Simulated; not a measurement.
**GaN (F-43m): V_N, q = +2**

One charge state (+2) of a vacancy in GaN (F-43m), run in a cell of 54 host atoms with 1 N taken out.

Method: plane-wave PAW DFT, r2SCAN and PBEsol; relaxation and single points of a defect supercell at fixed charge in a uniform background.

Most raw output is cut from this account.

### 1. Starting point

The cell holds 53 atoms: 27 Ga and 26 N. Cell: a = 9.542 Å, b = 9.542 Å, c = 9.542 Å, α = 60.0°, β = 60.0°, γ = 60.0°. It derives from GaN (space group F-43m). Nearest the centre at fractional (0.417, 0.417, 0.417): Ga28 at 1.95 Å, Ga32 at 1.95 Å, Ga44 at 1.95 Å, Ga27 at 1.95 Å, N45 at 3.18 Å, N33 at 3.18 Å, N29 at 3.18 Å, N16 at 3.18 Å. The cell carries charge +2.

As a file:

```xyz
53
Lattice="0.0000 6.7473 6.7473 6.7473 0.0000 6.7473 6.7473 6.7473 0.0000" Properties=species:S:1:pos:R:3 pbc="T T T"
Ga    0.0000    0.0000    0.0000
N     1.1245    1.1245    1.1245
Ga    2.2491    2.2491    0.0000
N     3.3736    3.3736    1.1245
Ga    4.4982    4.4982    0.0000
N     5.6227    5.6227    1.1245
Ga    2.2491    0.0000    2.2491
N     3.3736    1.1245    3.3736
Ga    4.4982    2.2491    2.2491
N     5.6227    3.3736    3.3736
Ga    6.7473    4.4982    2.2491
N     7.8718    5.6227    3.3736
Ga    4.4982    0.0000    4.4982
N     5.6227    1.1245    5.6227
Ga    6.7473    2.2491    4.4982
N     7.8718    3.3736    5.6227
Ga    8.9964    4.4982    4.4982
N    10.1209    5.6227    5.6227
Ga    0.0000    2.2491    2.2491
N     1.1245    3.3736    3.3736
Ga    2.2491    4.4982    2.2491
N     3.3736    5.6227    3.3736
Ga    4.4982    6.7473    2.2491
N     5.6227    7.8718    3.3736
Ga    2.2491    2.2491    4.4982
N     3.3736    3.3736    5.6227
Ga    4.4982    4.4982    4.4982
Ga    6.7473    6.7473    4.4982
N     7.8718    7.8718    5.6227
Ga    4.4982    2.2491    6.7473
N     5.6227    3.3736    7.8718
Ga    6.7473    4.4982    6.7473
N     7.8718    5.6227    7.8718
Ga    8.9964    6.7473    6.7473
N    10.1209    7.8718    7.8718
Ga    0.0000    4.4982    4.4982
N     1.1245    5.6227    5.6227
Ga    2.2491    6.7473    4.4982
N     3.3736    7.8718    5.6227
Ga    4.4982    8.9964    4.4982
N     5.6227   10.1209    5.6227
Ga    2.2491    4.4982    6.7473
N     3.3736    5.6227    7.8718
Ga    4.4982    6.7473    6.7473
N     5.6227    7.8718    7.8718
Ga    6.7473    8.9964    6.7473
N     7.8718   10.1209    7.8718
Ga    4.4982    4.4982    8.9964
N     5.6227    5.6227   10.1209
Ga    6.7473    6.7473    8.9964
N     7.8718    7.8718   10.1209
Ga    8.9964    8.9964    8.9964
N    10.1209   10.1209   10.1209
```

The host's dielectric constants go in as inputs: 6.00 for the electrons alone, 10.56 with the ions, computed on the host (DFPT, PBEsol, on the r2SCAN cell), and a cell off the functional's own equilibrium shifts the ionic part.

The cell's shortest repeat is 9.5 Å.

The total moment is held at 1 μB.

### 2. Relaxation, r2SCAN

Random displacements of about 0.05 Å break the site symmetry at the start, so that the relaxation can reach a distorted minimum if there is one. Forces are taken on a 2×2×2 shifted mesh. The cell holds 2 electrons fewer than the neutral one, with a uniform background that keeps it neutral on the whole. The electron count is odd, so at least one spin is unpaired; this run locks the moment at 1 μB.

The input, qp2_M1.relax/input.yaml:

```yaml
crystal:
  lattice:
    - [0.0, 6.74729083, 6.74729083]
    - [6.74729083, 0.0, 6.74729083]
    - [6.74729083, 6.74729083, 0.0]
  atoms:
    - { symbol: Ga, position: [0.0, 0.0, 0.0] }
    - { symbol: "N", position: [0.08333333, 0.08333333, 0.08333333] }
    - { symbol: Ga, position: [0.0, 0.0, 0.33333333] }
    - { symbol: "N", position: [0.08333333, 0.08333333, 0.41666667] }
    - { symbol: Ga, position: [0.0, 0.0, 0.66666667] }
    - { symbol: "N", position: [0.08333333, 0.08333333, 0.75] }
    - { symbol: Ga, position: [0.0, 0.33333333, 0.0] }
    - { symbol: "N", position: [0.08333333, 0.41666667, 0.08333333] }
    - { symbol: Ga, position: [0.0, 0.33333333, 0.33333333] }
    - { symbol: "N", position: [0.08333333, 0.41666667, 0.41666667] }
    - { symbol: Ga, position: [0.0, 0.33333333, 0.66666667] }
    - { symbol: "N", position: [0.08333333, 0.41666667, 0.75] }
    - { symbol: Ga, position: [0.0, 0.66666667, 0.0] }
    - { symbol: "N", position: [0.08333333, 0.75, 0.08333333] }
    - { symbol: Ga, position: [0.0, 0.66666667, 0.33333333] }
    - { symbol: "N", position: [0.08333333, 0.75, 0.41666667] }
    - { symbol: Ga, position: [0.0, 0.66666667, 0.66666667] }
    - { symbol: "N", position: [0.08333333, 0.75, 0.75] }
    - { symbol: Ga, position: [0.33333333, 0.0, 0.0] }
    - { symbol: "N", position: [0.41666667, 0.08333333, 0.08333333] }
    - { symbol: Ga, position: [0.33333333, 0.0, 0.33333333] }
    - { symbol: "N", position: [0.41666667, 0.08333333, 0.41666667] }
    - { symbol: Ga, position: [0.33333333, 0.0, 0.66666667] }
    - { symbol: "N", position: [0.41666667, 0.08333333, 0.75] }
    - { symbol: Ga, position: [0.33333333, 0.33333333, 0.0] }
    - { symbol: "N", position: [0.41666667, 0.41666667, 0.08333333] }
    - { symbol: Ga, position: [0.33333333, 0.33333333, 0.33333333] }
    - { symbol: Ga, position: [0.33333333, 0.33333333, 0.66666667] }
    - { symbol: "N", position: [0.41666667, 0.41666667, 0.75] }
    - { symbol: Ga, position: [0.33333333, 0.66666667, 0.0] }
    - { symbol: "N", position: [0.41666667, 0.75, 0.08333333] }
    - { symbol: Ga, position: [0.33333333, 0.66666667, 0.33333333] }
    - { symbol: "N", position: [0.41666667, 0.75, 0.41666667] }
    - { symbol: Ga, position: [0.33333333, 0.66666667, 0.66666667] }
    - { symbol: "N", position: [0.41666667, 0.75, 0.75] }
    - { symbol: Ga, position: [0.66666667, 0.0, 0.0] }
    - { symbol: "N", position: [0.75, 0.08333333, 0.08333333] }
    - { symbol: Ga, position: [0.66666667, 0.0, 0.33333333] }
    - { symbol: "N", position: [0.75, 0.08333333, 0.41666667] }
    - { symbol: Ga, position: [0.66666667, 0.0, 0.66666667] }
    - { symbol: "N", position: [0.75, 0.08333333, 0.75] }
    - { symbol: Ga, position: [0.66666667, 0.33333333, 0.0] }
    - { symbol: "N", position: [0.75, 0.41666667, 0.08333333] }
    - { symbol: Ga, position: [0.66666667, 0.33333333, 0.33333333] }
    - { symbol: "N", position: [0.75, 0.41666667, 0.41666667] }
    - { symbol: Ga, position: [0.66666667, 0.33333333, 0.66666667] }
    - { symbol: "N", position: [0.75, 0.41666667, 0.75] }
    - { symbol: Ga, position: [0.66666667, 0.66666667, 0.0] }
    - { symbol: "N", position: [0.75, 0.75, 0.08333333] }
    - { symbol: Ga, position: [0.66666667, 0.66666667, 0.33333333] }
    - { symbol: "N", position: [0.75, 0.75, 0.41666667] }
    - { symbol: Ga, position: [0.66666667, 0.66666667, 0.66666667] }
    - { symbol: "N", position: [0.75, 0.75, 0.75] }
  host:
    repeats: [3, 3, 3]
    atoms:
      - { symbol: Ga, position: [0.0, 0.0, 0.0] }
      - { symbol: "N", position: [0.25, 0.25, 0.25] }
total_charge: 2
basis:
  ecutwfc: 500
  xc_grid: 2
hamiltonian:
  xc: r2scan
  pseudopotentials: { kind: paw, paw: { folder: soft_1 } }
kpoints:
  mp_grid: { grid: [2, 2, 2], shift: [0.5, 0.5, 0.5] }
magnetization:
  spin_polarized: true
  initial_magnetization: 1
  spin_locking: { lock_magnetization: hard }
scf:
  occupations: { method: fixed }
  max_iter: 60
output:
  forces: true
  charged_corrections:
    epsilon: 6.0
    static_epsilon: 10.56
    defect_position: [0.416667, 0.416667, 0.416667]
relax:
  f_tol: 0.02
  max_steps: 80
  random_displacement: { amplitude: 0.05, seed: 1000 }
checkpoint:
  write: "../qp2_M1.relax.run"
  compress: false
  write_wavefunctions: true
  write_every: 100000
```

Launch:

```sh
$ dft run input.yaml --threads 4 --pin off --max-ram 15073MiB --backend cpu --events-out ev --progress --plain --runs-dir out
```

Elapsed: 9.5 min, on 4 threads of Intel Xeon 6975P-C (Granite Rapids), shared host; peak memory 6 GiB.

The steps of the relaxation:

| step | energy less that of the first step (eV) | largest force component (eV/Å) |
| --- | --- | --- |
| 1 | 0.0000 | 1.5224 |
| 2 | -1.1780 | 1.0424 |
| 3 | -1.7635 | 0.8143 |
| 4 | -1.9494 | 0.1363 |
| 5 | -1.9554 | 0.0244 |
| 6 | -1.9558 | 0.0071 |

The atoms that moved most (Å, from the sites as typed, ahead of the random displacement, the mean shift of all atoms taken out):

| atom | dx | dy | dz | length |
| --- | --- | --- | --- | --- |
| Ga32 | 0.111 | -0.111 | 0.112 | 0.193 |
| Ga28 | 0.110 | 0.111 | -0.110 | 0.191 |
| Ga44 | -0.109 | 0.109 | 0.109 | 0.189 |
| Ga27 | -0.109 | -0.108 | -0.108 | 0.188 |
| Ga38 | -0.021 | -0.002 | 0.002 | 0.021 |
| Ga50 | -0.002 | -0.002 | 0.021 | 0.021 |
| Ga23 | 0.002 | -0.002 | -0.021 | 0.021 |
| Ga46 | -0.002 | 0.021 | -0.002 | 0.021 |

The largest force component ends at 0.0071 eV/Å, within the tolerance of 0.02 eV/Å. The energy fell by 1.96 eV, counted from the randomly displaced start.

Neighbours of the ideal centre at the end:

| atom | distance (Å) |
| --- | --- |
| Ga27 | 2.129 |
| Ga44 | 2.138 |
| Ga28 | 2.141 |
| Ga32 | 2.143 |
| N10 | 3.171 |
| N26 | 3.171 |
| N22 | 3.171 |
| N39 | 3.176 |
| N43 | 3.176 |
| N24 | 3.177 |
| N12 | 3.177 |
| N31 | 3.177 |
| N16 | 3.177 |
| N45 | 3.181 |
| N29 | 3.182 |
| N33 | 3.182 |

### 3. Levels and charges at this geometry

This run also reports how far each state near the gap is spread, and the spin density at the nuclei.

The input, qp2_M1.point/input.yaml:

```yaml
crystal:
  checkpoint: "../qp2_M1.relax.run"
  host: checkpoint
total_charge: 2
basis:
  ecutwfc: 500
  xc_grid: 2
hamiltonian:
  xc: r2scan
  pseudopotentials: { kind: paw, paw: { folder: soft_1 } }
kpoints:
  mp_grid: { grid: [2, 2, 2], shift: [0.5, 0.5, 0.5] }
magnetization:
  spin_polarized: true
  initial_magnetization: 1
  spin_locking: { lock_magnetization: hard }
scf:
  occupations: { method: fixed }
  max_iter: 60
output:
  forces: true
  eigenvalues: true
  charged_corrections:
    epsilon: 6.0
    static_epsilon: 10.56
    defect_position: [0.416667, 0.416667, 0.416667]
  eigenstates: { localisation: true }
  populations: true
  efg: {}
checkpoint:
  read: "../qp2_M1.relax.run"
  write: "../qp2_M1.point.run"
  compress: false
  write_wavefunctions: false
  write_every: 100000
```

Elapsed: 76 s, on 4 threads; peak memory 4.6 GiB; 4.6 min of CPU time.

From eigenstates.tsv, first k-point; energies on the run's zero. The participation number counts the atoms that a state is spread over, of 53; bands count from 0.

| spin | band | energy (eV) | occupation | participation | largest share on | share |
| --- | --- | --- | --- | --- | --- | --- |
| down | 233 | 8.506 | 1.00 | 24.9 | N53 | 0.09 |
| down | 234 | 8.518 | 1.00 | 32.2 | N18 | 0.05 |
| down | 235 | 8.716 | 1.00 | 33.4 | N18 | 0.05 |
| down | 236 | 8.717 | 1.00 | 33.4 | N41 | 0.05 |
| down | 237 | 9.181 | 1.00 | 28.2 | N14 | 0.06 |
| down | 238 | 9.181 | 1.00 | 28.2 | N47 | 0.06 |
| down | 239 | 9.943 | 0.00 | 12.7 | Ga44 | 0.13 |
| down | 240 | 12.321 | 0.00 | 47.0 | Ga27 | 0.06 |
| down | 241 | 13.038 | 0.00 | 13.4 | Ga27 | 0.23 |
| down | 242 | 13.380 | 0.00 | 10.0 | Ga44 | 0.25 |
| down | 243 | 13.381 | 0.00 | 10.0 | Ga32 | 0.22 |
| up | 234 | 8.498 | 1.00 | 31.4 | N18 | 0.05 |
| up | 235 | 8.700 | 1.00 | 33.0 | N18 | 0.05 |
| up | 236 | 8.700 | 1.00 | 33.0 | N41 | 0.05 |
| up | 237 | 9.091 | 1.00 | 16.5 | Ga44 | 0.11 |
| up | 238 | 9.169 | 1.00 | 27.8 | N14 | 0.06 |
| up | 239 | 9.170 | 1.00 | 27.8 | N47 | 0.06 |
| up | 240 | 12.195 | 0.00 | 39.0 | Ga27 | 0.09 |
| up | 241 | 12.808 | 0.00 | 14.2 | Ga27 | 0.22 |
| up | 242 | 13.077 | 0.00 | 8.9 | Ga44 | 0.26 |
| up | 243 | 13.079 | 0.00 | 8.8 | Ga32 | 0.25 |
| up | 244 | 13.974 | 0.00 | 44.3 | Ga32 | 0.05 |

Under r2SCAN at the first k-point of a 2×2×2 shifted mesh, the highest filled state is spin down, spread over 28 of 53 atoms, and the lowest empty one, 0.76 eV above it, is spin down, spread over 13 of 53 atoms.

Valence electrons by atom (Löwdin), nearest atoms first, with the excess over far atoms of the same element, which can also hold differences between inequivalent host sites (the log counts sites from 0):

| atom | distance from the centre (Å) | electrons | excess |
| --- | --- | --- | --- |
| Ga27 | 2.13 | 12.213 | 0.075 |
| Ga44 | 2.14 | 12.211 | 0.073 |
| Ga28 | 2.14 | 12.210 | 0.073 |
| Ga32 | 2.14 | 12.210 | 0.072 |
| N10 | 3.17 | 5.773 | -0.015 |
| N26 | 3.17 | 5.773 | -0.015 |
| N22 | 3.17 | 5.773 | -0.015 |
| N39 | 3.18 | 5.773 | -0.014 |

The atoms' spheres hold 0.38 of the 1 μB, none over 0.03 μB.

Isotropic hyperfine couplings from the contact spin densities (Fermi contact term with core polarisation, no dipolar part), the largest:

| atom | isotope | distance from the centre (Å) | contact spin density (e/Å³) | A (MHz) |
| --- | --- | --- | --- | --- |
| Ga27 | 69Ga | 2.13 | 0.414 | 66.0 |
| Ga44 | 69Ga | 2.14 | 0.271 | 43.2 |
| Ga28 | 69Ga | 2.14 | 0.260 | 41.4 |
| Ga32 | 69Ga | 2.14 | 0.253 | 40.3 |
| Ga9 | 69Ga | 4.90 | 0.186 | 29.6 |
| Ga25 | 69Ga | 4.90 | 0.185 | 29.5 |
| Ga21 | 69Ga | 4.90 | 0.185 | 29.4 |
| Ga7 | 69Ga | 4.90 | 0.134 | 21.4 |
| Ga3 | 69Ga | 4.90 | 0.134 | 21.3 |
| Ga19 | 69Ga | 4.90 | 0.133 | 21.3 |

### 4. Single point on the relaxed structure, PBEsol

PBEsol on the same structure is run to see how far the result rests on the functional, though not on the errors that semilocal functionals share.

The input, qp2_M1.pbesol/input.yaml:

```yaml
crystal:
  checkpoint: "../qp2_M1.relax.run"
  host: checkpoint
total_charge: 2
basis:
  ecutwfc: 420
  xc_grid: 2
hamiltonian:
  xc: pbesol
  pseudopotentials: { kind: paw, paw: { folder: soft_1 }, xc_functional: pbe }
kpoints:
  mp_grid: { grid: [2, 2, 2], shift: [0.5, 0.5, 0.5] }
magnetization:
  spin_polarized: true
  initial_magnetization: 1
  spin_locking: { lock_magnetization: hard }
scf:
  occupations: { method: fermi_dirac, width: 0.01 }
  max_iter: 60
output:
  forces: true
  eigenvalues: true
  charged_corrections:
    epsilon: 6.0
    static_epsilon: 10.56
    defect_position: [0.416667, 0.416667, 0.416667]
checkpoint:
  write: "../qp2_M1.pbesol.run"
  compress: false
  write_wavefunctions: false
  write_every: 100000
```

Elapsed: 79 s, on 4 threads; peak memory 3.7 GiB.

Under PBEsol at a 2×2×2 shifted mesh the largest force component on this structure is 0.04 eV/Å. Filled and empty levels lie 0.05 eV apart, against 0.42 eV under r2SCAN at the same k-points.

The atoms' spheres hold 0.36 of the 1 μB, none over 0.03 μB.

From the caveats of place-levels on the r2SCAN run of this state at a 2×2×2 shifted mesh, each cut to its opening words:

- charge +2 (1 μB): it parts from the run at its places by a charge that spreads by about 1.3 Å along one vector (1.3 Å or more is wide), by its potential at epsilon 6, taken for [...]
- charge +2 (1 μB): its alignment with the host at atomic sites is doubtful: the mean over the far sites moves by -0.2751 eV from their farther parts to their nearer, more than [...]
- charge +2 (1 μB): flagged: stability check not made

### 5. Summary of results

* charge: +2
* total moment: 1.00 μB, locked in the input
* energy gained in the first finished relaxation of this state as set up: 1.96 eV, from the randomly displaced start
* largest displacement from the ideal sites (r2SCAN): 0.19 Å
* atoms nearest to the centre (r2SCAN): Ga 2.13, Ga 2.14, Ga 2.14, Ga 2.14, N 3.17, N 3.17, N 3.17, N 3.18, N 3.18, N 3.18, N 3.18, N 3.18, N 3.18, N 3.18 Å
* highest filled state at the first k-point: spin down, spread over 28 of 53 atoms
* lowest empty state at the first k-point: 0.76 eV above it, spin down, spread over 13 of 53 atoms
* largest contact hyperfine coupling: 66 MHz (69Ga, Ga27)

**Reading.** At charge +2 the cell relaxes by 1.96 eV from its start (a figure that depends in part on that start) in its first finished relaxation; after the last one (r2SCAN) atoms stand up to 0.19 Å from the ideal sites; at the first k-point the highest filled state is spread over 28 of 53 atoms and the lowest empty one lies 0.76 eV above it. place-levels (r2SCAN) holds charge +2 at 1 μB, and puts (+3/+2) at -0.33 eV and (+2/+1) at -0.21 eV above the valence top, with a gap of 2.17 eV. The energy fell by 1.956 eV from the randomly displaced start; against the sites as typed, Ga32 ends farthest off, by 0.19 Å, once the mean shift is taken out. Against a neutral run at the same places, place-levels reads the difference in charge as narrow (1.35 Å where it is widest against the cell, wide from 1.35 Å); the carrier so read can be that of either run. Limits: r2SCAN makes the gap too small and tends to spread out bound carriers.

[Logs are printed without paths, hosts, clocks, repeated set-up lines and the standing remarks that a program may print on its own settings, such as how far it seeks lower states.]

[Hosts, paths, dates, database ids (printed as entryN), source tags and the programs' standing remarks are cut or masked in the printed files.]

[A defect's name tells the site on which it was built; relaxed atoms can leave that site.]

[For some hosts the program warned that the k-mesh of the response run may be too coarse for force constants and the static dielectric constant; such warnings are not shown here.]
